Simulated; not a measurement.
# Zn_Sr (−1) in a 54-atom cell of SrCl2 (Fm-3m), part 2 of 2

How does the lattice of SrCl2 (Fm-3m) respond to Zn_Sr at charge −1, and which states lie at the filling edge? The model is a cell of 54 host atoms with 1 Sr taken out and 1 Zn put in.

Plane-wave PAW DFT, PBEsol; relaxation and single points of a defect supercell at fixed charge in a uniform background.

So far: Set-up; Relaxation, PBEsol.

### 3. Levels and charges at this geometry

Level of this step: plane-wave PAW DFT, PBEsol; single point of a charged defect supercell on the structure relaxed with PBEsol.

The relaxed structure is kept and the sampling changed to a 2×2×2 shifted mesh. This run also reports how far each state near the gap is spread, and the spin density at the nuclei.

The sampling is now a 2×2×2 shifted mesh.

The input, qm1_M1.point/input.yaml:

```yaml
crystal:
  checkpoint: "../qm1_M1.relax.run"
  host: checkpoint
total_charge: -1
basis:
  ecutwfc: 420
  xc_grid: 2
hamiltonian:
  xc: pbesol
kpoints:
  mp_grid: { grid: [2, 2, 2], shift: [0.5, 0.5, 0.5] }
magnetization:
  spin_polarized: true
  initial_magnetization: 1
  spin_locking: { lock_magnetization: hard }
scf:
  occupations: { method: fermi_dirac, width: 0.01 }
  max_iter: 60
output:
  forces: true
  eigenvalues: true
  charged_corrections:
    epsilon: 3.02
    static_epsilon: 7.8
    defect_position: [0.5, 0.333333, 0.666667]
  eigenstates: { localisation: true }
  populations: true
  efg: {}
  band_densities: [{ bands: [v1, v1] }, { bands: [c1, c1] }]
  write_density: true
  write_potential: true
  volumetric_format: npy
checkpoint:
  read: "../qm1_M1.relax.run"
  write: "../qm1_M1.point.run"
  compress: false
  write_wavefunctions: false
  write_every: 100000
```

Started as:

```
$ dft run input.yaml --threads 4 --pin off --max-ram 7536MiB --backend cpu --events-out ev --progress --plain --runs-dir out
```

Numbers of over 12 decimals in the logs are rounded to 6 here.

What it wrote:

```text
[...]
crystal.checkpoint: the structure is that of <dir>, a `relax` run, at its step 16: its result, under pbesol at a charge of -1 e; 54 atoms read, 0 with a starting moment; crystal.structure_sha256 for this input is
Sr: output.efg is read without spin–orbit coupling, which moves field gradients at and beside such atoms by some per cent and up to a factor of two; PAW files take it under magnetization.noncollinear and magnetization.spin_orbit
[...]
Crystal: 54 atoms, lattice volume = 1483.219 Å³
Basis set: ecut = 420 eV, 29085 PW (Γ), exchange–correlation on 144×200×200 points (8 copies of the dense FFT grid, shifted against one another)
Bands: 272, of which v1, the nominal top of the filled ones, is band 218 counted from 1 (217 counted from 0)
Symmetry: 1 space group operations
[...]
k-points: 4 of 8 (time reversal used)
[...]
Stability of the state it starts from, as read at its close in the collinear treatment: not read negative (Ritz values of 1 − χ₀K, real part plus size of imaginary part, from 1.1 to 1.3, by its mixing steps under no symmetry); [...]
Starting moments: Σ|m| = 1 μB on 54 of 54 sites; this step starts from the density that it was given
[...]
iter 1 solved again at ethr=1.64e-7 eV; its pass at ethr=3.10e-3 eV (dr2=7.12e-4 eV) is discarded
[...]
SCF iter   5: F=-100961.311755 eV  HF=-100961.311755 eV  |F-HF|=4.92e-8  |Δ(HF+E_count)|=   1.30e-7  Δρ=4.62e-7 (↑4.62e-7 ↓4.50e-7)  dr2=2.20e-8  dr2_m=1.33e-10  M=1.000 μB ∫|m|=1.086 μB  ethr=2.30e-11  ⟨swp⟩=8.2  Hψ=13566  notcnv=0
SCF 1 converged in 5 iterations: F = -100961.311755 eV  dr2 = 2.20e-8
[...]
SCF converged after 5 iterations
Magnetization: 1.0000 μB (218.0000 up, 217.0000 down)
Absolute magnetization: 1.0483 μB (∫|ρ↑−ρ↓|, with the PAW one-centre terms)
[...]
Per-site moments (μB) at R_I (Å): [(0.000328681, 1.218183), (7.321348177787827e-5, 1.232124), (0.000832555, 1.226504), [... 51 left out ...]
Free energy (F): -100961.311755 eV
[...]
Internal energy: -100961.311755 eV  (E = F + TS)
E sigma→0 (E₀):  -100961.311755 eV
Fermi energy:    6.213207 (↑ 7.279200, ↓ 4.906956) eV
[...]
--- Forces (eV/Å), atoms counted from 1 ---
  atom   1  Sr     0.00008945     0.00079574    -0.00013501
  atom   2  Cl     0.00178211     0.00195834     0.00274997
  [... 2 atoms left out ...]
  atom   5  Cl     0.00206931     0.00097242     0.00020450
  [... 2 atoms left out ...]
  atom   8  Cl     0.00321261     0.00414744    -0.00103987
  [... 5 atoms left out ...]
  atom  14  Cl     0.00061636     0.00169638     0.00200841
  [... 3 atoms left out ...]
  atom  18  Cl    -0.00127247    -0.00226037    -0.00123900
  [... 13 atoms left out ...]
  atom  32  Cl     0.00090909     0.00436335     0.00448524
  [... 3 atoms left out ...]
  atom  36  Cl    -0.00286157     0.00192181    -0.00602024
  [... 5 atoms left out ...]
  atom  42  Cl    -0.00022570    -0.00361826     0.00014761
  atom  43  Zn    -0.00054436    -0.00807217     0.00121072
  [... 1 atom left out ...]
  atom  45  Cl     0.00055214     0.00107278     0.00139379
  [... 3 atoms left out ...]
  atom  49  Sr    -0.00269682     0.00147385    -0.00112677
  [... 5 atoms left out ...]
  max |Σ_I F_I| component: 1.23e-5 eV/Å
--- PAW observables at the nuclei: V_zz in 10²¹ V/m², potentials from the cell's mean, atoms counted from 1 ---
  [... 8 lines on atoms farther from the defect left out ...]
  atom   5  Cl V_zz =    -2.487074   η = 0.0289   by run symmetry: allowed
            electrostatic potential = -1775.284452 V   contact ρ = 24016.576039 e/Å³   contact ρ_s (e/Å³): all electrons +0.133776, valence +0.136229
  [... 4 lines on atoms farther from the defect left out ...]
  atom   8  Cl V_zz =    +2.085514   η = 0.0469   by run symmetry: allowed
[...]
atom  14  Cl V_zz =    -2.076320   η = 0.0484   by run symmetry: allowed
[...]
atom  18  Cl V_zz =    -2.342596   η = 0.0283   by run symmetry: allowed
[...]
atom  32  Cl V_zz =    +2.932600   η = 0.0871   by run symmetry: allowed
[...]
atom  36  Cl V_zz =    +1.935120   η = 0.0698   by run symmetry: allowed
[...]
atom  42  Cl V_zz =    -2.132015   η = 0.0145   by run symmetry: allowed
[...]
atom  43  Zn V_zz =    +1.472720   η = 0.0852   by run symmetry: allowed
[...]
atom  45  Cl V_zz =    +3.037938   η = 0.0830   by run symmetry: allowed
[...]
atom  49  Sr V_zz =    +1.099800   η = 0.2878   by run symmetry: allowed
[...]
--- Charged-cell corrections in eV (Makov–Payne, q = -1.000 e, ε = 3.020 of the electrons, 7.800 with the ions) ---
[...]
E_corr1          = +0.586238  (monopole, q²α_M/2εL)
  F Makov-Payne    = n/a  (the rows are of the electrons' constant alone; dft place-levels tells what screens the charge)
[...]
--- Band table (eV; the first three rows and the last of 8) ---
[...]
[... further k-points left out ...]
--- Löwdin populations: 54 sites ---
  site symbol       q [e]    m [muB]
     0     Sr      8.3651     0.0005
     1     Cl      7.7213     0.0000
  [... 2 atoms left out ...]
     4     Cl      7.7219     0.0074
  [... 2 atoms left out ...]
     7     Cl      7.7006     0.0419
  [... 5 atoms left out ...]
    13     Cl      7.7200     0.0104
  [... 3 atoms left out ...]
    17     Cl      7.7213     0.0082
  [... 13 atoms left out ...]
    31     Cl      7.6969     0.0501
  [... 3 atoms left out ...]
    35     Cl      7.7015     0.0402
  [... 5 atoms left out ...]
    41     Cl      7.7198     0.0100
    42     Zn     11.1908     0.6780
  [... 1 atom left out ...]
    44     Cl      7.6965     0.0511
  [... 3 atoms left out ...]
    48     Sr      8.3639     0.0008
  [... 5 atoms left out ...]
  spilling = 0.008789 (of n_electrons = 435.000000)
--- Band densities, each state counted as filled ---
  window                                       electrons  max residual (eV)  cut levels
  bands: [v1, v1]                    1.000000 + 1.000000             2.8e-4           0
  bands: [c1, c1]                    1.000000 + 1.000000             4.8e-4           0
```

Elapsed: 7.8 min, on 4 threads of Arm Neoverse N1, shared host; peak memory 5.2 GiB; 31 min of CPU time.

Reading the cycles: dr2 is the Hartree energy of the density residual (eV), the measure of convergence; HF is the Harris–Foulkes estimate of the energy, which meets the free energy F at convergence.

Under PBEsol at a 2×2×2 shifted mesh the largest force component on this structure is 0.01 eV/Å.

States next to the filling edge at the first k-point, on the run's own zero (eigenstates.tsv). The participation number counts the atoms that a state is spread over, of 54; bands count from 0.

| spin | band | energy (eV) | occupation | participation | largest share on | share |
| --- | --- | --- | --- | --- | --- | --- |
| down | 211 | 2.967 | 1.00 | 20.1 | Cl45 | 0.11 |
| down | 212 | 3.043 | 1.00 | 22.3 | Cl5 | 0.12 |
| down | 213 | 3.075 | 1.00 | 20.8 | Cl14 | 0.10 |
| down | 214 | 3.108 | 1.00 | 12.2 | Cl5 | 0.16 |
| down | 215 | 3.121 | 1.00 | 20.2 | Cl42 | 0.12 |
| down | 216 | 3.257 | 1.00 | 11.1 | Cl5 | 0.17 |
| down | 217 | 6.545 | 0.00 | 2.9 | Zn43 | 0.57 |
| down | 218 | 8.744 | 0.00 | 52.3 | Sr16 | 0.02 |
| down | 219 | 8.887 | 0.00 | 41.7 | Sr46 | 0.05 |
| down | 220 | 8.896 | 0.00 | 39.5 | Sr46 | 0.05 |
| down | 221 | 8.912 | 0.00 | 39.6 | Sr1 | 0.05 |
| up | 212 | 3.030 | 1.00 | 21.3 | Cl5 | 0.13 |
| up | 213 | 3.066 | 1.00 | 18.7 | Cl14 | 0.12 |
| up | 214 | 3.092 | 1.00 | 12.6 | Cl18 | 0.16 |
| up | 215 | 3.108 | 1.00 | 23.6 | Cl42 | 0.10 |
| up | 216 | 3.240 | 1.00 | 11.0 | Cl5 | 0.17 |
| up | 217 | 5.870 | 1.00 | 3.0 | Zn43 | 0.56 |
| up | 218 | 8.735 | 0.00 | 52.5 | Cl17 | 0.02 |
| up | 219 | 8.877 | 0.00 | 42.5 | Sr46 | 0.05 |
| up | 220 | 8.883 | 0.00 | 41.0 | Sr46 | 0.05 |
| up | 221 | 8.909 | 0.00 | 39.6 | Sr1 | 0.05 |
| up | 222 | 8.991 | 0.00 | 44.1 | Sr16 | 0.05 |

Under PBEsol at the first k-point of a 2×2×2 shifted mesh, the highest filled state is spin up, spread over 3 of 54 atoms, and the lowest empty one, 0.67 eV above it, is spin down, spread over 3 of 54 atoms.

Valence electrons by atom (Löwdin), nearest atoms first, with the excess over far atoms of the same element, which can also hold differences between inequivalent host sites (the log counts sites from 0):

| atom | distance from the centre (Å) | electrons | excess |
| --- | --- | --- | --- |
| Zn43 | 0.53 | 11.191 | - |
| Cl32 | 2.99 | 7.697 | -0.022 |
| Cl36 | 2.99 | 7.701 | -0.017 |
| Cl8 | 3.00 | 7.701 | -0.018 |
| Cl45 | 3.01 | 7.696 | -0.022 |
| Cl42 | 3.07 | 7.720 | 0.001 |
| Cl14 | 3.08 | 7.720 | 0.001 |
| Cl18 | 3.10 | 7.721 | 0.003 |

The largest moments in the atoms' spheres: Zn43 0.37, Cl45 0.04, Cl32 0.04, Cl8 0.04, Cl36 0.04, Cl14 0.01 μB.

Contact couplings A = (2/3) μ0 ge μB gN μN ρs / (2S h), for each element's most abundant magnetic isotope:

| atom | isotope | distance from the centre (Å) | contact spin density (e/Å³) | A (MHz) |
| --- | --- | --- | --- | --- |
| Zn43 | 67Zn | 0.53 | 44.8 | 1861.4 |
| Cl45 | 35Cl | 3.01 | 0.575 | 37.4 |
| Cl32 | 35Cl | 2.99 | 0.575 | 37.3 |
| Cl8 | 35Cl | 3.00 | 0.522 | 33.9 |
| Cl36 | 35Cl | 2.99 | 0.507 | 32.9 |
| Cl14 | 35Cl | 3.08 | 0.181 | 11.7 |
| Cl42 | 35Cl | 3.07 | 0.175 | 11.4 |
| Cl18 | 35Cl | 3.10 | 0.150 | 9.7 |
| Cl5 | 35Cl | 3.12 | 0.134 | 8.7 |
| Sr1 | 87Sr | 6.90 | 0.0601 | -1.7 |

Spin density in the bc plane at fractional x = 0.500, through the centre, with atoms of Sr and Zn within 0.45 Å of it.

Values in units of 1e-2 e/Å³, 13 rows by 16 columns, each cell a mean:
```
0.0 0.0 0.0 0.0 0.0 0.0 0.0 0.0 0.0 0.0 0.0 0.0 0.0 0.0 0.0 0.0
0.0 0.0 0.0 0.2 0.1 0.0 0.0 0.0 0.0 0.0 0.0 0.0 0.0 0.0 0.0 0.0
0.0 0.1 0.1 0.6 1.6 0.7 0.1 0.1 0.0 0.0 0.0 0.0 0.0 0.0 0.0 0.0
0.0 0.0 0.1 1.7 5.7 2.8 2.3 0.1 0.0 0.0 0.0 0.0 0.0 0.0 0.0 0.0
0.0 0.0 0.0 0.4 4.7 6.9 6.3 0.8 0.0 0.0 0.0 0.0 0.0 0.0 0.0 0.0
0.0 0.0 0.0 0.0 0.3 1.7 2.0 0.5 0.0 0.0 0.0 0.0 0.0 0.0 0.0 0.0
0.0 0.0 0.0 0.0 0.0 0.0 0.0 0.0 0.0 0.0 0.0 0.0 0.0 0.0 0.0 0.0
0.0 0.0 0.0 0.0 0.0 0.0 0.0 0.0 0.0 0.0 0.0 0.0 0.0 0.0 0.0 0.0
0.0 0.0 0.0 0.0 0.0 0.0 0.0 0.0 0.0 0.0 0.0 0.0 0.0 0.0 0.0 0.0
0.0 0.0 0.0 0.0 0.0 0.0 0.0 0.0 0.0 0.0 0.0 0.0 0.0 0.0 0.0 0.0
0.0 0.0 0.0 0.0 0.0 0.0 0.0 0.0 0.0 0.0 0.0 0.0 0.0 0.0 0.0 0.0
0.0 0.0 0.0 0.0 0.0 0.0 0.0 0.0 0.0 0.0 0.0 0.0 0.0 0.0 0.0 0.0
0.0 0.0 0.0 0.0 0.0 0.0 0.0 0.0 0.0 0.0 0.0 0.0 0.0 0.0 0.0 0.0
```
Columns run along b (14.7 Å), rows up along c (14.7 Å). Atoms in or near the plane, at fractional coordinates: Sr at (0.00, 0.00), Sr at (0.00, 0.33), Sr at (0.00, 0.67), Sr at (0.33, 0.00), Sr at (0.33, 0.34), Zn at (0.31, 0.69), Sr at (0.67, 0.00), Sr at (0.66, 0.34), Sr at (0.67, 0.67).

Electrostatic potential energy in the bc plane at fractional x = 0.500, through the centre, with atoms of Sr and Zn within 0.45 Å of it. With pseudopotentials it is smooth inside the atoms' cores, unlike the true potential.

Ten even steps from '0' (-102 eV) to '9' (10 eV), each cell a mean:
```
00489999999862016899999998410379999999973
77789999999998778999999999987789999999998
99999999999999999999999999999999999999999
99999999999999999999999999999999999999999
99999999999999999999999999999999999999999
99999999999888999999999999999999999999999
68999999999766789999999986568999999999865
02799999999876679999999984002689999999830
00489999999998889999999997410389999999973
77789999999999999999999999877789999999998
99999999999999999999999999999999999999999
99999999999999999999999999999999999999999
99999999999999999999999999999999999999999
99999999999999999999999999999999999999999
68999999998744689999999985457999999999865
03799999998610048999999984001689999999730
01589999999862126899999998411489999999973
77789999999998778999999999987889999999998
99999999999999999999999999999999999999999
99999999999999999999999999999999999999999
99999999999999999999999999999999999999999
99999999999999999999999999999999999999999
68999999998755789999999986568999999999865
03799999998610048999999984001689999999730
```
Columns run along b (14.7 Å; values clipped at the 3rd and 97th percentile), rows up along c (14.7 Å). Atoms in or near the plane, at fractional coordinates: Sr at (0.00, 0.00), Sr at (0.00, 0.33), Sr at (0.00, 0.67), Sr at (0.33, 0.00), Sr at (0.33, 0.34), Zn at (0.31, 0.69), Sr at (0.67, 0.00), Sr at (0.66, 0.34), Sr at (0.67, 0.67).

Valence density in the bc plane at fractional x = 0.500, through the centre, with atoms of Sr and Zn within 0.45 Å of it. It is the smooth field of the valence electrons, not physical close to the nuclei.

Values in units of 1e0 e/Å³, 13 rows by 16 columns, each cell a mean:
```
1.8 0.5 0.1 0.2 0.4 1.6 0.9 0.1 0.2 0.2 1.3 1.5 0.2 0.2 0.2 0.8
0.1 0.1 0.1 0.4 0.3 0.1 0.1 0.1 0.3 0.3 0.1 0.1 0.1 0.2 0.4 0.2
0.1 0.4 0.2 0.1 0.2 0.1 0.3 0.3 0.1 0.1 0.1 0.2 0.4 0.1 0.1 0.1
0.8 0.2 0.2 0.1 1.5 3.5 0.2 0.2 0.1 0.5 1.4 0.4 0.2 0.2 0.2 1.3
2.2 0.5 0.1 0.1 0.3 1.7 0.3 0.1 0.1 0.4 1.9 1.7 0.1 0.1 0.1 1.3
0.4 0.2 0.2 0.3 0.1 0.1 0.1 0.1 0.3 0.3 0.2 0.4 0.1 0.2 0.4 0.1
0.1 0.2 0.1 0.2 0.2 0.1 0.2 0.2 0.1 0.2 0.1 0.2 0.2 0.1 0.2 0.1
0.3 0.3 0.3 0.1 0.6 0.5 0.2 0.4 0.1 0.4 0.7 0.2 0.4 0.2 0.2 0.6
2.0 0.3 0.1 0.1 1.2 2.3 0.8 0.1 0.1 0.6 2.2 1.4 0.1 0.1 0.2 1.9
1.0 0.3 0.1 0.3 0.2 0.8 0.5 0.1 0.3 0.2 0.5 0.7 0.1 0.2 0.3 0.3
0.1 0.2 0.1 0.3 0.2 0.1 0.2 0.1 0.2 0.3 0.1 0.1 0.2 0.1 0.3 0.1
0.1 0.4 0.3 0.1 0.2 0.1 0.3 0.4 0.1 0.1 0.2 0.2 0.5 0.2 0.1 0.2
1.4 0.2 0.1 0.1 1.3 1.8 0.4 0.1 0.1 0.6 2.0 0.9 0.1 0.1 0.2 1.8
```
Columns run along b (14.7 Å), rows up along c (14.7 Å). Atoms in or near the plane, at fractional coordinates: Sr at (0.00, 0.00), Sr at (0.00, 0.33), Sr at (0.00, 0.67), Sr at (0.33, 0.00), Sr at (0.33, 0.34), Zn at (0.31, 0.69), Sr at (0.67, 0.00), Sr at (0.66, 0.34), Sr at (0.67, 0.67).

From the caveats of place-levels on the PBEsol run of this state at a 2×2×2 shifted mesh, each cut to its opening words:

- charge −1 (1 μB): flagged: stability check not made

### 4. Results

- charge: −1
- total moment: 1.00 μB, locked in the input
- energy gained in the first finished relaxation of this state as set up: 0.39 eV, from the randomly displaced start
- largest displacement from the ideal sites: 0.53 Å
- neighbours of Zn43: Cl 2.67, Cl 2.68, Cl 2.76, Cl 2.78, Cl 3.36, Cl 3.38 Å
- correction by place-levels, image charge and alignment (PBEsol): 0.35 eV
- move of Zn43 off its site: 0.53 Å
- highest filled state at the first k-point: spin up, spread over 3 of 54 atoms
- lowest empty state at the first k-point: 0.67 eV above it, spin down, spread over 3 of 54 atoms
- largest moment in an atom's sphere: 0.37 μB on Zn43
- largest contact hyperfine coupling: 1861 MHz (67Zn, Zn43)

At charge −1 the cell relaxes by 0.39 eV from its start (a figure that depends in part on that start) in its first finished relaxation; after the last one (PBEsol) atoms stand up to 0.53 Å from the ideal sites; at the first k-point the highest filled state is spread over 3 of 54 atoms and the lowest empty one lies 0.67 eV above it. place-levels (PBEsol) holds charge −1 at 1 μB, and puts (0/−1) at 3.77 eV above the valence top, with a gap of 5.25 eV. The energy fell by 0.390 eV from the randomly displaced start; against the sites as typed, Zn43 ends farthest off, by 0.53 Å, once the mean shift is taken out. Against a neutral run at the same places, place-levels reads the difference in charge as narrow (1.18 Å where it is widest against the cell, wide from 1.38 Å); the carrier so read can be that of either run. Keep in mind: PBEsol makes the gap too small and tends to spread out bound carriers.

[Logs are printed without paths, hosts, clocks, repeated set-up lines and the standing remarks that a program may print on its own settings, such as how far it seeks lower states.]

[Hosts, paths, dates, database ids (printed as entryN), source tags and the programs' standing remarks are cut or masked in the printed files.]

[A defect's name tells the site on which it was built; relaxed atoms can leave that site.]

[For some hosts the program warned that the k-mesh of the response run may be too coarse for force constants and the static dielectric constant; such warnings are not shown here.]
